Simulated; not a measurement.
# MoP (P-6m2): cost and accuracy of phonon frequencies, part 2 of 2

Which level is worth its cost for the vibrations of MoP (P-6m2)?

DFT PBEsol, scalar-relativistic, plane waves, PAW; PAW set soft_1 (the session's first sound run).

So far, highest optical mode at the zone centre (no LO-TO term) (cm⁻¹): step 4 (phonons at this level, level PBEsol, PAW; PAW set soft 1) 411; step 6 (LDA, PAW; PAW set soft_1, cell volume -1.5 %) 416.

## (8) Phonons at this level, level PBE, PAW; PAW set soft 1

Contents of input.yaml:

```yaml
crystal:
  lattice:
    - [3.240808097, 0.0, 0.0]
    - [-1.6204040485, 2.8066221408, 0.0]
    - [0.0, 0.0, 3.1953854134]
  atoms:
    - { symbol: Mo, position: [0.0, 0.0, 0.0] }
    - { symbol: P, position: [0.3333333333, 0.6666666667, 0.5] }
kpoints:
  mp_grid: { grid: [15, 15, 16] }
hamiltonian:
  xc: pbe
  pseudopotentials: { kind: paw, paw: { folder: soft_1 } }
scf:
  occupations: { method: methfessel_paxton, width: 0.2 }
output:
  eigenvalues: true
phonons:
  method: dfpt
```

The run is started by

```console
dft run input.yaml --threads 8 --pin off --max-ram 16384MiB --backend cpu --events-out ev --progress --plain --runs-dir out
```

The job ended after 13 s (8 threads of Arm Neoverse V2, shared host; peak memory 0.91 GiB; 86 s of CPU time).

Patterns of degenerate modes are one choice out of their space. The modes at Γ (shares of kinetic energy by element, %):

```csv
mode,frequency (cm⁻¹),symmetry,Mo %,P %
1,0.0,acoustic,76,24
2,0.0,acoustic,76,24
3,0.0,acoustic,76,24
4,393.1,A2'',24,76
5,397.0,E',24,76
6,397.0,E',24,76
```

The highest optical mode at the zone centre (no LO-TO term) is 397.0 cm⁻¹, -14.4 cm⁻¹ against the base run, at a volume +2.8 % from the base. Acoustic zeros apart, the lowest mode solved is real, 393 cm⁻¹.

## (9) Relaxation at the next level, level PBE+D3(BJ), PAW; PAW set soft 1, dispersion d3bj

PBE is the common GGA; it tends to give cells a little large. A dispersion correction is added, which pulls weakly bound parts together and so changes the cell and the soft modes. The cell is relaxed at this level first, starting from the base cell; the level goes from PBEsol, PAW; PAW set soft_1 to PBE+D3(BJ), PAW; PAW set soft_1. More than one thing changes, so a shift can't be laid on one alone.

This step: DFT PBE+D3(BJ), scalar-relativistic, plane waves, PAW; PAW set soft_1.

Contents of input.yaml:

```yaml
crystal:
  lattice:
    - [3.206500882, 0.0, 0.0]
    - [-1.603250441, 2.776911221, 0.0]
    - [0.0, 0.0, 3.1737431056]
  atoms:
    - { symbol: Mo, position: [0.0, 0.0, 0.0] }
    - { symbol: P, position: [0.3333333333, 0.6666666667, 0.5] }
kpoints:
  mp_grid: { grid: [15, 15, 16] }
hamiltonian:
  xc: pbe
  dispersion: d3bj
  pseudopotentials: { kind: paw, paw: { folder: soft_1 } }
scf:
  occupations: { method: methfessel_paxton, width: 0.2 }
output:
  forces: true
  stress: true
  eigenvalues: true
  write_density: true
  write_potential: true
  elf: true
  volumetric_format: npy
relax:
  adjacent_minimum: "off"
  f_tol: 0.001
  max_steps: 60
  cell: { stress_tol: 0.01 }
```

Wall time 6.7 s (8 threads); peak memory 0.49 GiB; 49 s of CPU time.

Relaxation path:

```csv
step,energy less that of the first step (eV),largest force component (eV/Å),pressure (GPa),volume (Å³)
1,0.0000,0.0000,-0.94,28.26
2,-0.0002,0.0000,0.33,28.08
3,-0.0005,0.0000,-0.06,28.14
4,-0.0005,0.0000,-0.01,28.14
5,-0.0005,0.0000,0.00,28.13
6*,-0.0005,0.0000,0.00,28.13
```

Relaxation steps marked * repeat the geometry before them on a plane-wave basis chosen anew for their cell, so energy and pressure can jump there.

Forces are held to the 12 operations that the run works with; a distortion that breaks them can't arise in this run.

```csv
"conventional cell, symmetrised",before,after,change
a (Å),3.207,3.199,-0.2 %
b (Å),3.207,3.199,-0.2 %
c (Å),3.174,3.175,+0.0 %
volume (Å³/atom),14.13,14.07,-0.4 %
```

Final coordinates:

```
Mo P
1.0
     3.19880    0.00000    0.00000
    -1.59940    2.77024    0.00000
     0.00000    0.00000    3.17497
Mo P
1 1
Cartesian
  0.0000 0.0000 0.0000
  0.0000 1.8468 1.5875
```

The volume is 14.07 Å³/atom, -0.4 % against the base level.

## (10) Phonons at this level, level PBE+D3(BJ), PAW; PAW set soft 1, dispersion d3bj

input.yaml, the sections that differ from step 9:

```yaml
crystal:
  lattice:
    - [3.1987956624, 0.0, 0.0]
    - [-1.5993978312, 2.7702383052, 0.0]
    - [0.0, 0.0, 3.1749659629]
  atoms:
    - { symbol: Mo, position: [0.0, 0.0, 0.0] }
    - { symbol: P, position: [0.3333333333, 0.6666666667, 0.5] }
output:
  eigenvalues: true
phonons:
  method: dfpt
# kpoints, hamiltonian, scf: as in step 9
# relax: removed
```

Wall time 13 s (8 threads); peak memory 0.89 GiB; 84 s of CPU time.

The highest optical mode at the zone centre (no LO-TO term) is 419.0 cm⁻¹, +7.6 cm⁻¹ against the base run, at a volume -0.4 % from the base. Acoustic zeros apart, the lowest mode solved is real, 414 cm⁻¹.

## (11) The series together

Times are for 8 threads of Arm Neoverse V2, shared host. Results by setting:

```csv
no.,level,highest optical mode at the zone centre (no LO-TO term) (cm⁻¹),volume per atom (Å³),lowest optical zone-centre mode (cm⁻¹),time,memory (GiB)
1,"PBEsol, PAW; PAW set soft_1",411.4,14.13,410.2,13 s,0.90
2,"LDA, PAW; PAW set soft_1",416.0,13.92,415.0,12 s,0.87
3,"PBE, PAW; PAW set soft_1",397.0,14.53,393.1,13 s,0.91
4,"PBE+D3(BJ), PAW; PAW set soft_1",419.0,14.07,414.5,13 s,0.89
```

## (12) The ladder

All rungs together, with their cost.

Cost is the CPU time of the rung's last relaxation and its phonon run. Ladder, by row:

```csv
level,volume (Å³/atom),gap on mesh (eV),highest optical mode at Γ (cm⁻¹),"lowest solved mode, acoustic zeros apart (cm⁻¹)",highest frequency (cm⁻¹),zero-point energy (eV/cell),mean ε∞,core-minutes
"PBEsol, PAW; PAW set soft_1",14.13,0,411.4,410.2,–,–,–,2
"LDA, PAW; PAW set soft_1",13.92,0,416,415,–,–,–,2.1
"PBE, PAW; PAW set soft_1",14.53,0,397,393.1,–,–,–,2.2
"PBE+D3(BJ), PAW; PAW set soft_1",14.07,0,419,414.5,–,–,–,2.2
```

## (13) What came out

* highest optical mode at the zone centre (no LO-TO term), PBEsol, PAW; PAW set soft_1: 411 cm⁻¹
* highest optical mode at the zone centre (no LO-TO term), LDA, PAW; PAW set soft_1: 416 cm⁻¹
* highest optical mode at the zone centre (no LO-TO term), PBE, PAW; PAW set soft_1: 397 cm⁻¹
* highest optical mode at the zone centre (no LO-TO term), PBE+D3(BJ), PAW; PAW set soft_1: 419 cm⁻¹

In words: Across the rungs the highest optical mode at the zone centre (no LO-TO term) spans 397 cm⁻¹ (PBE, PAW; PAW set soft_1) to 419 cm⁻¹ (PBE+D3(BJ), PAW; PAW set soft_1), a spread of 5.3 % of the base value, while the cell spans 13.92 (LDA, PAW; PAW set soft_1) to 14.53 Å³/atom (PBE, PAW; PAW set soft_1). The phonon runs cost from 84 s (LDA, PAW; PAW set soft_1) to 86 s (PBE, PAW; PAW set soft_1) of CPU time. The lowest optical mode at Γ spans 393 cm⁻¹ (PBE, PAW; PAW set soft_1) to 415 cm⁻¹ (LDA, PAW; PAW set soft_1). With no gap, or one that is small against the smearing, the frequencies hang on the k mesh and the smearing, most of all near Kohn anomalies. The phonon runs are without spin polarisation, although the cell has an odd electron count. The PAW files were made for PBE and serve the other functionals too. In the phonons the program treats the change of the C6 weights of the dispersion term with coordination only in part. These are harmonic frequencies at zero temperature: anharmonic shifts, linewidths and thermal expansion are left out.

[Logs are printed without paths, hosts, clocks, repeated set-up lines and the standing remarks that a program may print on its own settings, such as how far it seeks lower states.]

[Hosts, paths, dates, database ids (printed as entryN), source tags and the programs' standing remarks are cut or masked in the printed files.]
